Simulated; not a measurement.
# F_C (+2) in a 108-atom cell of SiC (P6_3mc)

How does the lattice of SiC (P6_3mc) respond to F_C at charge +2, and which states lie at the filling edge? The model is a cell of 108 host atoms with 1 C taken out and 1 F put in.

Program: an electronic-structure code. Level of theory: plane-wave PAW DFT, r2SCAN; relaxation and single points of a defect supercell at fixed charge in a uniform background. Results are calculated unless marked as measured.

## 1. Starting point

The cell holds 108 atoms: 54 Si, 53 C and 1 F. Cell: a = 9.236 Å, b = 9.236 Å, c = 15.108 Å, α = 90.0°, β = 90.0°, γ = 120.0°. It derives from SiC (space group P6_3mc). Nearest the centre at fractional (0.556, 0.444, 0.542): F59 at 0.00 Å, Si89 at 1.89 Å, Si53 at 1.89 Å, Si101 at 1.89 Å, Si51 at 1.89 Å, C23 at 3.08 Å, C47 at 3.08 Å, C11 at 3.08 Å. The cell carries charge +2.

The host's dielectric constants go in as inputs: (7.09, 7.09, 7.35) for the electrons alone, (10.43, 10.43, 10.95) with the ions, computed on the host (DFPT, PBEsol, on the r2SCAN cell), and a cell off the functional's own equilibrium shifts the ionic part.

The cell's shortest repeat is 9.2 Å.

The total moment is held at 1 μB.

## 2. Geometry, r2SCAN

Random displacements of about 0.05 Å break the site symmetry at the start, so that the relaxation can reach a distorted minimum if there is one. Forces are taken at one point at (¼, ¼, ¼). The cell holds 2 electrons fewer than the neutral one, with a uniform background that keeps it neutral on the whole. The electron count is odd, so at least one spin is unpaired; this run locks the moment at 1 μB.

File qp2_M1.relax/input.yaml:

```yaml
crystal:
  lattice:
    - [9.23599493, 0.0, 0.0]
    - [-4.61799746, 7.99860624, 0.0]
    - [0.0, 0.0, 15.1078644]
  atoms:
    - { symbol: Si, position: [0.11111111, 0.22222222, 0.8329854] }
    - { symbol: Si, position: [0.22222222, 0.11111111, 0.3329854] }
    - { symbol: Si, position: [0.22222222, 0.11111111, 0.66650102] }
[... 1 atom line left out ...]
    - { symbol: Si, position: [0.0, 0.0, 0.49972248] }
[... 3 atom lines left out ...]
    - { symbol: C, position: [0.11111111, 0.22222222, 0.70799668] }
[... 1 atom line left out ...]
    - { symbol: C, position: [0.22222222, 0.11111111, 0.54152848] }
[... 2 atom lines left out ...]
    - { symbol: Si, position: [0.22222222, 0.44444444, 0.3329854] }
    - { symbol: Si, position: [0.22222222, 0.44444444, 0.66650102] }
[... 1 atom line left out ...]
    - { symbol: Si, position: [0.0, 0.33333333, 0.49972248] }
[... 5 atom lines left out ...]
    - { symbol: C, position: [0.22222222, 0.44444444, 0.54152848] }
[... 5 atom lines left out ...]
    - { symbol: Si, position: [0.0, 0.66666667, 0.49972248] }
[... 2 atom lines left out ...]
    - { symbol: C, position: [0.0, 0.66666667, 0.37436694] }
[... 4 atom lines left out ...]
    - { symbol: Si, position: [0.44444444, 0.22222222, 0.8329854] }
    - { symbol: Si, position: [0.55555556, 0.11111111, 0.3329854] }
    - { symbol: Si, position: [0.55555556, 0.11111111, 0.66650102] }
[... 1 atom line left out ...]
    - { symbol: Si, position: [0.33333333, 0.0, 0.49972248] }
[... 2 atom lines left out ...]
    - { symbol: C, position: [0.33333333, 0.0, 0.37436694] }
    - { symbol: C, position: [0.44444444, 0.22222222, 0.70799668] }
[... 1 atom line left out ...]
    - { symbol: C, position: [0.55555556, 0.11111111, 0.54152848] }
[... 1 atom line left out ...]
    - { symbol: Si, position: [0.44444444, 0.55555556, 0.8329854] }
    - { symbol: Si, position: [0.55555556, 0.44444444, 0.3329854] }
    - { symbol: Si, position: [0.55555556, 0.44444444, 0.66650102] }
[... 1 atom line left out ...]
    - { symbol: Si, position: [0.33333333, 0.33333333, 0.49972248] }
[... 2 atom lines left out ...]
    - { symbol: C, position: [0.33333333, 0.33333333, 0.37436694] }
    - { symbol: C, position: [0.44444444, 0.55555556, 0.70799668] }
[... 1 atom line left out ...]
    - { symbol: F, position: [0.55555556, 0.44444444, 0.54152848] }
[... 2 atom lines left out ...]
    - { symbol: Si, position: [0.55555556, 0.77777778, 0.3329854] }
    - { symbol: Si, position: [0.55555556, 0.77777778, 0.66650102] }
[... 1 atom line left out ...]
    - { symbol: Si, position: [0.33333333, 0.66666667, 0.49972248] }
[... 2 atom lines left out ...]
    - { symbol: C, position: [0.33333333, 0.66666667, 0.37436694] }
[... 2 atom lines left out ...]
    - { symbol: C, position: [0.55555556, 0.77777778, 0.54152848] }
[... 5 atom lines left out ...]
    - { symbol: Si, position: [0.66666667, 0.0, 0.49972248] }
[... 3 atom lines left out ...]
    - { symbol: C, position: [0.77777778, 0.22222222, 0.70799668] }
[... 3 atom lines left out ...]
    - { symbol: Si, position: [0.77777778, 0.55555556, 0.8329854] }
    - { symbol: Si, position: [0.88888889, 0.44444444, 0.3329854] }
    - { symbol: Si, position: [0.88888889, 0.44444444, 0.66650102] }
[... 1 atom line left out ...]
    - { symbol: Si, position: [0.66666667, 0.33333333, 0.49972248] }
[... 2 atom lines left out ...]
    - { symbol: C, position: [0.66666667, 0.33333333, 0.37436694] }
    - { symbol: C, position: [0.77777778, 0.55555556, 0.70799668] }
[... 1 atom line left out ...]
    - { symbol: C, position: [0.88888889, 0.44444444, 0.54152848] }
[... 2 atom lines left out ...]
    - { symbol: Si, position: [0.88888889, 0.77777778, 0.3329854] }
    - { symbol: Si, position: [0.88888889, 0.77777778, 0.66650102] }
[... 1 atom line left out ...]
    - { symbol: Si, position: [0.66666667, 0.66666667, 0.49972248] }
[... 2 atom lines left out ...]
    - { symbol: C, position: [0.66666667, 0.66666667, 0.37436694] }
    - { symbol: C, position: [0.77777778, 0.88888889, 0.70799668] }
[... 1 atom line left out ...]
    - { symbol: C, position: [0.88888889, 0.77777778, 0.54152848] }
    - { symbol: C, position: [0.77777778, 0.88888889, 0.04152848] }
  host:
    repeats: [3, 3, 1]
    atoms:
      - { symbol: Si, position: [0.33333333, 0.66666667, 0.8329854] }
      - { symbol: Si, position: [0.66666667, 0.33333333, 0.3329854] }
      # ... 10 more atoms of the perfect host
total_charge: 2
basis:
  ecutwfc: 500
  xc_grid: 2
hamiltonian:
  xc: r2scan
  pseudopotentials: { kind: paw, paw: { folder: soft_1 } }
kpoints:
  mp_grid: { grid: [1, 1, 1], shift: [0.25, 0.25, 0.25] }
magnetization:
  spin_polarized: true
  initial_magnetization: 1
  spin_locking: { lock_magnetization: hard }
scf:
  occupations: { method: fixed }
  max_iter: 100
output:
  forces: true
  charged_corrections:
    epsilon: [7.09, 7.09, 7.35]
    static_epsilon: [10.43, 10.43, 10.95]
    defect_position: [0.555556, 0.444444, 0.541528]
relax:
  f_tol: 0.02
  max_steps: 80
  random_displacement: { amplitude: 0.05, seed: 4378 }
checkpoint:
  write: "../qp2_M1.relax.run"
  compress: false
  write_wavefunctions: true
  write_every: 100000
```

Started as:

```console
$ dft run input.yaml --threads 4 --pin off --max-ram 15073MiB --backend cpu --events-out ev --progress --plain --runs-dir out
```

Numbers of over 12 decimals in the logs are rounded to 6 here.

The log of the run:

```text
[... repeated set-up lines and file paths are left out, and long positions are rounded to six places ...]
Warning: This run holds its total moment fixed (magnetization.spin_locking.lock_magnetization: hard) and mixes its density by anderson or broyden (scf.mixing.algorithm, typed or taken by auto). [...]
Engine: dft, aarch64-unknown-linux-gnu
Pseudopotentials: kind: paw
Pseudopotential: Si, paw, valence charge 4, recommended cutoff 500 eV (meta_gga), soft_1/Si.paw
Pseudopotential: C, paw, valence charge 4, recommended cutoff 500 eV (meta_gga), soft_1/C.paw
Pseudopotential: F, paw, valence charge 7, recommended cutoff 500 eV (meta_gga), soft_1/F.paw
Functional definition: r2SCAN
  parameter k0 = 0.174
  parameter k1 = 0.065
  parameter a1 = 4.9479
  exchange = r2scan_x(k0 = k0, k1 = k1, a1 = a1)
  correlation = r2scan_c
Crystal: 108 atoms, lattice volume = 1116.095 Å³
Basis set: ecut = 500 eV, 28399 PW (Γ), exchange–correlation on 144×144×240 points (8 copies of the dense FFT grid, shifted against one another)
Bands: 325, of which v1, the nominal top of the filled ones, is band 217 counted from 1 (216 counted from 0)
Symmetry: 1 space group operations
k-points: 1
Non-local potential: Si, projectors of the file, l = 0: 2, l = 1: 2, l = 2: 1
Non-local potential: C, projectors of the file, l = 0: 2, l = 1: 2, l = 2: 1
Non-local potential: F, projectors of the file, l = 0: 2, l = 1: 2, l = 2: 1
PAW form: soft (Blöchl's): semilocal exchange-correlation on the pseudo side does not see the compensation charge
PAW frozen core: Si, regenerated for the run's functional (the file was generated under x = pbe(κ = 0.804, μ = 0.219515), c = pbe(β = 0.066725))
PAW frozen core: C, regenerated for the run's functional (the file was generated under x = pbe(κ = 0.804, μ = 0.219515), c = pbe(β = 0.066725))
PAW frozen core: F, regenerated for the run's functional (the file was generated under x = pbe(κ = 0.804, μ = 0.219515), c = pbe(β = 0.066725))
PAW one-centre angular grid: Si, 302 points (default); XC on 160 Gauss nodes
PAW one-centre angular grid: C, 302 points (default); XC on 219 of its mesh's 2255 points in the sphere
PAW one-centre angular grid: F, 302 points (default); XC on 160 Gauss nodes
Initial density: superposition of atomic densities (chi_scale 0.1, normalization cell, long waves 22 % of neutral atoms scaled as one to the charged cell's electrons (reshape's long-wave potential 1.22 eV rms, cloud 1.68 Å wide))
Starting moments: Σ|m| = 1 μB on 108 of 108 sites
Initial wavefunctions: pseudopotential atomic-orbital guess
Functional: x = r2scan, c = r2scan; τ floored in thin density (d = 2e-4 eV/Å³)
SCF iter   1: F=—  HF=-48818.759046 eV  |F-HF|=—  |Δ(HF+E_count)|=         —  Δρ=8.46e-2 (↑8.42e-2 ↓8.46e-2)  dr2=4.80e2  dr2_τ=8.19e0  dr2_m=8.29e-3  M=1.000 μB ∫|m|=1.004 μB  β_m=1.20  ethr=3.10e-3  ⟨swp⟩=5.0  Hψ=2214  notcnv=0  defer=208
preconditioner: auto → Resta (q_TF=auto, 2.330 Å⁻¹)  ε∞=3.8  [insulator: Δε(μ)=0.133 eV  Ē_g=13.713 eV  n_scr=244 (ndim 8)  ℏωp=23.1 eV  f_vac=0.000  ε∞_Penn≈3.8]
spin=Collinear: Resta preconditioning applied to the charge; magnetization (m = ρ↑ − ρ↓) channel mixes plain (no charge-response kernel on spin).
SCF iter   2: F=—  HF=-48729.138225 eV  |F-HF|=—  |Δ(HF+E_count)|=    8.96e1  Δρ=4.36e-2 (↑4.34e-2 ↓4.36e-2)  dr2=1.28e2  dr2_τ=6.10e-1  dr2_m=1.13e-2  M=1.000 μB ∫|m|=1.124 μB  β_m=1.20  ethr=3.10e-3  ⟨swp⟩=4.0  Hψ=1884  notcnv=0  defer=213  κ⁻¹=1.0e0(r=1)
SCF iter   3: F=—  HF=-48704.265247 eV  |F-HF|=—  |Δ(HF+E_count)|=    2.49e1  Δρ=2.02e-2 (↑2.02e-2 ↓2.01e-2)  dr2=1.84e1  dr2_τ=1.25e-1  dr2_m=9.72e-3  M=1.000 μB ∫|m|=1.218 μB  β_m=1.20  ethr=3.10e-3  ⟨swp⟩=7.5  Hψ=1139  notcnv=0  defer=213  κ⁻¹=1.0e-1(r=2)
SCF iter   4: F=—  HF=-48703.707038 eV  |F-HF|=—  |Δ(HF+E_count)|=   5.58e-1  Δρ=1.16e-2 (↑1.15e-2 ↓1.16e-2)  dr2=3.79e0  dr2_τ=2.27e-2  dr2_m=1.74e-3  M=1.000 μB ∫|m|=1.170 μB  β_m=1.20  ethr=3.10e-3  ⟨swp⟩=6.5  Hψ=1744  notcnv=0  defer=214  κ⁻¹=4.3e-3(r=3)
SCF iter   5: F=—  HF=-48704.015713 eV  |F-HF|=—  |Δ(HF+E_count)|=   3.09e-1  Δρ=4.09e-3 (↑4.01e-3 ↓4.09e-3)  dr2=5.04e-1  dr2_τ=2.92e-3  dr2_m=3.01e-3  M=1.000 μB ∫|m|=1.122 μB  β_m=1.20  ethr=8.74e-4  ⟨swp⟩=3.5  Hψ=1113  notcnv=0  defer=213  κ⁻¹=1.1e-3(r=4)
SCF iter   6: F=—  HF=-48704.098243 eV  |F-HF|=—  |Δ(HF+E_count)|=   8.25e-2  Δρ=1.33e-3 (↑1.33e-3 ↓1.17e-3)  dr2=5.10e-2  dr2_τ=6.59e-4  dr2_m=5.49e-4  M=1.000 μB ∫|m|=1.120 μB  β_m=1.20  ethr=1.16e-4  ⟨swp⟩=6.0  Hψ=1013  notcnv=0  defer=213  κ⁻¹=1.7e-4(r=5)
SCF iter   7: F=—  HF=-48704.103753 eV  |F-HF|=—  |Δ(HF+E_count)|=   5.51e-3  Δρ=6.13e-4 (↑6.13e-4 ↓5.88e-4)  dr2=1.14e-2  dr2_τ=8.30e-5  dr2_m=1.91e-4  M=1.000 μB ∫|m|=1.114 μB  β_m=1.20  ethr=1.18e-5  ⟨swp⟩=5.5  Hψ=1003  notcnv=0  defer=213  κ⁻¹=3.8e-5(r=6)
SCF iter   8: F=—  HF=-48704.106174 eV  |F-HF|=—  |Δ(HF+E_count)|=   2.42e-3  Δρ=3.57e-4 (↑3.33e-4 ↓3.57e-4)  dr2=3.76e-3  dr2_τ=2.77e-5  dr2_m=1.63e-5  M=1.000 μB ∫|m|=1.111 μB  β_m=1.20  ethr=2.63e-6  ⟨swp⟩=3.5  Hψ=882  notcnv=0  defer=213  κ⁻¹=7.1e-6(r=7)
SCF iter   9: F=—  HF=-48704.106677 eV  |F-HF|=—  |Δ(HF+E_count)|=   5.03e-4  Δρ=1.11e-4 (↑1.09e-4 ↓1.11e-4)  dr2=3.34e-4  dr2_τ=4.14e-6  dr2_m=3.05e-6  M=1.000 μB ∫|m|=1.111 μB  β_m=1.20  ethr=8.69e-7  ⟨swp⟩=3.5  Hψ=1093  notcnv=0  defer=213  κ⁻¹=1.1e-6(r=8)
SCF iter  10: F=—  HF=-48704.106800 eV  |F-HF|=—  |Δ(HF+E_count)|=   1.23e-4  Δρ=4.69e-5 (↑4.57e-5 ↓4.69e-5)  dr2=6.73e-5  dr2_τ=6.31e-7  dr2_m=2.84e-7  M=1.000 μB ∫|m|=1.111 μB  β_m=1.20  ethr=7.72e-8  ⟨swp⟩=2.0  Hψ=776  notcnv=0  defer=213  κ⁻¹=7.3e-7(r=8)
SCF iter  11: F=—  HF=-48704.106820 eV  |F-HF|=—  |Δ(HF+E_count)|=   2.02e-5  Δρ=2.01e-5 (↑2.00e-5 ↓2.01e-5)  dr2=1.22e-5  dr2_τ=7.07e-8  dr2_m=6.02e-8  M=1.000 μB ∫|m|=1.111 μB  β_m=1.20  ethr=1.55e-8  ⟨swp⟩=2.5  Hψ=859  notcnv=0  defer=213  κ⁻¹=4.3e-7(r=8)
SCF iter  12: F=-48704.106823 eV  HF=-48704.106823 eV  |F-HF|=6.37e-7  |Δ(HF+E_count)|=   2.86e-6  Δρ=9.73e-6 (↑9.67e-6 ↓9.73e-6)  dr2=3.03e-6  dr2_τ=1.81e-8  dr2_m=3.23e-8  M=1.000 μB ∫|m|=1.111 μB  ethr=2.31e-9  ⟨swp⟩=3.5  Hψ=1525  notcnv=0
SCF 1 converged in 12 iterations: F = -48704.106823 eV  dr2 = 3.03e-6
  greatest PAW one-centre occupation: 0.965 electrons in one spin orbital (limit 2), on the F atom at site 58 (counted from 0), in its partial waves of l = 0
relax step   1: F+E_penalty+E_count = -48704.10682348 eV  Δ(F+E_penalty+E_count) = +0.000e0 eV  max|allowed force component| = 6.954e0 eV/Å  Δτ_max = 0.0000 Å  (12 SCF iters, dr2 threshold 1.00e-5 eV, accepted)
[... the SCF cycles and remarks between the steps are left out from here to the last step ...]
[...]
SCF iter   4: F=—  HF=-48711.438637 eV  |F-HF|=—  |Δ(HF+E_count)|=   6.95e-6  Δρ=2.95e-5 (↑2.95e-5 ↓2.55e-5)  dr2=2.20e-5  dr2_τ=2.93e-7  dr2_m=1.63e-6  M=1.000 μB ∫|m|=1.150 μB  β_m=1.20  ethr=4.49e-8  ⟨swp⟩=2.5  Hψ=1007  notcnv=0  defer=206  κ⁻¹=5.3e-3(r=3)
SCF iter   5: F=—  HF=-48711.438187 eV  |F-HF|=—  |Δ(HF+E_count)|=   4.50e-4  Δρ=2.14e-5 (↑2.14e-5 ↓1.84e-5)  dr2=1.52e-5  dr2_τ=1.53e-7  dr2_m=2.58e-7  M=1.000 μB ∫|m|=1.150 μB  β_m=1.20  ethr=5.08e-9  ⟨swp⟩=3.0  Hψ=878  notcnv=0  defer=206  κ⁻¹=5.6e-4(r=4)
SCF iter   6: F=—  HF=-48711.438187 eV  |F-HF|=—  |Δ(HF+E_count)|=   7.24e-8  Δρ=7.75e-6 (↑6.29e-6 ↓7.75e-6)  dr2=1.28e-6  dr2_τ=3.11e-8  dr2_m=7.72e-8  M=1.000 μB ∫|m|=1.150 μB  β_m=1.20  ethr=3.52e-9  ⟨swp⟩=2.0  Hψ=877  notcnv=0  defer=206  κ⁻¹=1.7e-4(r=5)
SCF iter   7: F=—  HF=-48711.438187 eV  |F-HF|=—  |Δ(HF+E_count)|=   5.92e-7  Δρ=3.84e-6 (↑3.84e-6 ↓3.74e-6)  dr2=5.68e-7  dr2_τ=4.53e-9  dr2_m=2.59e-8  M=1.000 μB ∫|m|=1.150 μB  β_m=1.20  ethr=2.97e-10  ⟨swp⟩=2.5  Hψ=854  notcnv=0  defer=206  κ⁻¹=7.5e-5(r=6)
SCF iter   8: F=—  HF=-48711.438187 eV  |F-HF|=—  |Δ(HF+E_count)|=   1.82e-7  Δρ=1.72e-6 (↑1.71e-6 ↓1.72e-6)  dr2=1.06e-7  dr2_τ=1.48e-9  dr2_m=2.26e-9  M=1.000 μB ∫|m|=1.150 μB  β_m=1.20  ethr=1.31e-10  ⟨swp⟩=2.5  Hψ=877  notcnv=0  defer=206  κ⁻¹=2.0e-5(r=7)
SCF iter   9: F=-48711.438187 eV  HF=-48711.438187 eV  |F-HF|=3.22e-9  |Δ(HF+E_count)|=   3.08e-8  Δρ=9.35e-7 (↑9.20e-7 ↓9.35e-7)  dr2=1.87e-8  dr2_τ=4.37e-10  dr2_m=3.88e-10  M=1.000 μB ∫|m|=1.150 μB  ethr=2.31e-11  ⟨swp⟩=4.0  Hψ=1689  notcnv=0
SCF 11 converged in 9 iterations: F = -48711.438187 eV  dr2 = 1.87e-8
relax step  11: F+E_penalty+E_count = -48711.43818742 eV  Δ(F+E_penalty+E_count) = -1.816e-4 eV  max|allowed force component| = 3.891e-3 eV/Å  Δτ_max = 0.0095 Å  (9 SCF iters, accepted)
NSCF: frozen V_eff on 1 k-points
the band table was solved once a step of the walk had ended and its energy, with any forces and stress, was formed, with the checks that follow a solve (3472 applications of the Hamiltonian). They found nothing against the state; [...]
iter 1 solved again at ethr=4.33e-12 eV; its pass at ethr=3.10e-3 eV (dr2=1.87e-8 eV) is discarded
SCF iter   1: F=—  HF=-48711.438187 eV  |F-HF|=—  |Δ(HF+E_count)|=         —  Δρ=9.35e-7 (↑9.20e-7 ↓9.35e-7)  dr2=1.87e-8  dr2_τ=4.36e-10  dr2_m=3.86e-10  M=1.000 μB ∫|m|=1.150 μB  β_m=1.20  ethr=4.33e-12  ⟨swp⟩=1.0  Hψ=1806  notcnv=0
SCF iter   2: F=-48711.438187 eV  HF=-48711.438187 eV  |F-HF|=2.18e-9  |Δ(HF+E_count)|=   4.20e-9  Δρ=6.65e-7 (↑6.65e-7 ↓6.59e-7)  dr2=1.01e-8  dr2_τ=2.28e-10  dr2_m=5.50e-11  M=1.000 μB ∫|m|=1.150 μB  ethr=4.33e-12  ⟨swp⟩=3.0  Hψ=1256  notcnv=0
SCF 12 converged in 2 iterations: F = -48711.438187 eV  dr2 = 1.01e-8
NSCF: frozen V_eff on 1 k-points
the band table was solved once a step of the walk had ended and its energy, with any forces and stress, was formed, with the checks that follow a solve (2102 applications of the Hamiltonian). They found nothing against the state; [...]
SCF converged after 2 iterations
Stability not checked: this state was not tested for a lower state beside it, because the mixer in use, unlike msr1, does not test its closes by its own steps (another_mixer; see scf.mixing.algorithm and scf.lower_state_search)
Magnetization: 1.0000 μB (217.0000 up, 216.0000 down)
Absolute magnetization: 1.1545 μB (∫|ρ↑−ρ↓|, with the PAW one-centre terms)
Spin contamination: 0.0087 ħ² per cell (⟨S²⟩ above its minimum at these occupations)
Per-site moments (μB) at R_I (Å): [(3.503654458417181e-5, 0.773701), (0.0014487, 0.768722), (0.000987892, 0.771336), [... 105 left out ...]
Free energy (F): -48711.438187 eV
Harris-Foulkes:  -48711.438187 eV  (|F-HF|=2.18e-9)
Internal energy: -48711.438187 eV  (E = F + TS)
E sigma→0 (E₀):  -48711.438187 eV
Fermi energy:    10.474153 (↑ 10.474153, ↓ 9.132939) eV
--- Per-component energies (eV) ---
  E_band       = 1306.395803
  E_kinetic    = 7293.343994
  E_local      = -5730.562489  (includes V_loc(G=0)·N_el)
  E_nonlocal   = 2438.142980
  E_hartree    = 1979.899182
  E_xc         = -5487.487234
  E_vxc        = -6381.890447  (∫ρ·V_xc dr)
  E_paw        = -33578.735250  (= ΣΔE_a)
  E_vpaw       = -571.835787  (= ΣTr[D̂ρ^β])
  E_aug_tail   = 0.001087  (compensation charges beyond the density's cutoff)
  E_vtau       = 299.397731  (kinetic-family band-sum trace: ∫τ·v_τ [+ j·A + Jᵃ·Aᵃ] dr)
  E_ewald      = -15620.568662
  E_core_change = -5.471795  (= ΣΔE_core)
  E_smearing   = -0.000000  (= −TS)
  E_closure    = -0.000000  (closes the sum)
  E_deformation_potential = 36.104937  (in the stress; not in F)
  Σ components = -48711.438187   (vs F -48711.438187, Δ=0.00e0)
--- Forces (eV/Å), atoms counted from 1 ---
  atom   1  Si     0.00021786     0.00001121    -0.00080543
  atom   2  Si    -0.00091411     0.00078000    -0.00136757
  [... 8 atoms left out ...]
  atom  11  C      0.00060687    -0.00142623     0.00058860
  [... 11 atoms left out ...]
  atom  23  C     -0.00017713     0.00107838     0.00121152
  [... 23 atoms left out ...]
  atom  47  C     -0.00156776     0.00132977    -0.00051090
  [... 3 atoms left out ...]
  atom  51  Si    -0.00149324    -0.00026231    -0.00068824
  [... 1 atom left out ...]
  atom  53  Si     0.00089494     0.00033562    -0.00015558
  [... 5 atoms left out ...]
  atom  59  F      0.00309314     0.00214252    -0.00053583
  [... 11 atoms left out ...]
  atom  71  C      0.00152030     0.00063612    -0.00167592
  [... 17 atoms left out ...]
  atom  89  Si     0.00391376    -0.00203856    -0.00186732
  [... 11 atoms left out ...]
  atom 101  Si    -0.00280064    -0.00282179     0.00319142
  [... 5 atoms left out ...]
  atom 107  C      0.00036979     0.00002678    -0.00155092
  [... 1 atom left out ...]
  max |Σ_I F_I| component: 4.85e-2 eV/Å
--- Charged-cell corrections in eV (Makov–Payne, q = +2.000 e, ε = [10.430, 10.430, 10.950]) ---
  F (periodic)     = -48711.438187  (uncorrected; the corrections below are reported, never added to it)
  E_corr1          = +0.666091  (monopole, q²α_M/2ε̄L, of the cell on which ε is isotropic)
  F Makov-Payne    = -48710.772097  (F + E_corr1; no measured alignment; for a localised charge, not one spread in a band: unchecked)
  no potential alignment in this run, which stands beside a crystal: run the host's input off dft write-host-input, and read the two finished runs by dft place-levels (neither reads a slab, a wire or a sheet, whose cell leaves a vacuum)
--- Band table (eV) ---
  k-point 0 ↑: bands = ["-18.9340", "-6.4948", "-6.1384", "-6.0465", [... 317 left out ...] "18.0821", "18.1254", "18.1558", "18.1808"]
  k-point 0 ↓: bands = ["-18.8451", "-6.4739", "-6.1312", "-6.0278", [... 317 left out ...] "18.0941", "18.1418", "18.1767", "18.1949"]
--- Relaxed structure (11 steps of the walk, 10 accepted, 0 SCFs on fresh bases) ---
  F+E_penalty+E_count = -48711.43818742 eV   max|allowed force component| = 3.891e-3 eV/Å
  atoms:
    - { symbol: Si, position: [0.111177, 0.221878, 0.833737] }
    - { symbol: Si, position: [0.219609, 0.107116, 0.330498] }
    [... 8 atoms left out ...]
    - { symbol: C, position: [0.220837, 0.107707, 0.542059] }
    [... 11 atoms left out ...]
    - { symbol: C, position: [0.223526, 0.444902, 0.542002] }
    [... 23 atoms left out ...]
    - { symbol: C, position: [0.552260, 0.106883, 0.541941] }
    [... 3 atoms left out ...]
    - { symbol: Si, position: [0.558189, 0.449457, 0.684212] }
    [... 1 atom left out ...]
    - { symbol: Si, position: [0.299299, 0.313735, 0.491954] }
    [... 5 atoms left out ...]
    - { symbol: F, position: [0.577983, 0.496108, 0.556202] }
    [... 11 atoms left out ...]
    - { symbol: C, position: [0.554602, 0.778986, 0.542308] }
    [... 17 atoms left out ...]
    - { symbol: Si, position: [0.678214, 0.314378, 0.492279] }
    [... 11 atoms left out ...]
    - { symbol: Si, position: [0.679116, 0.693152, 0.497212] }
    [... 5 atoms left out ...]
    - { symbol: C, position: [0.890582, 0.779150, 0.542299] }
    [... 1 atom left out ...]
```

The job ended after 16 min (4 threads of Arm Neoverse V1, shared host; peak memory 5.3 GiB).

(Continued in part 2 of 2.)

[Logs are printed without paths, hosts, clocks, repeated set-up lines and the standing remarks that a program may print on its own settings, such as how far it seeks lower states.]

[Hosts, paths, dates, database ids (printed as entryN), source tags and the programs' standing remarks are cut or masked in the printed files.]

[A defect's name tells the site on which it was built; relaxed atoms can leave that site.]

[For some hosts the program warned that the k-mesh of the response run may be too coarse for force constants and the static dielectric constant; such warnings are not shown here.]
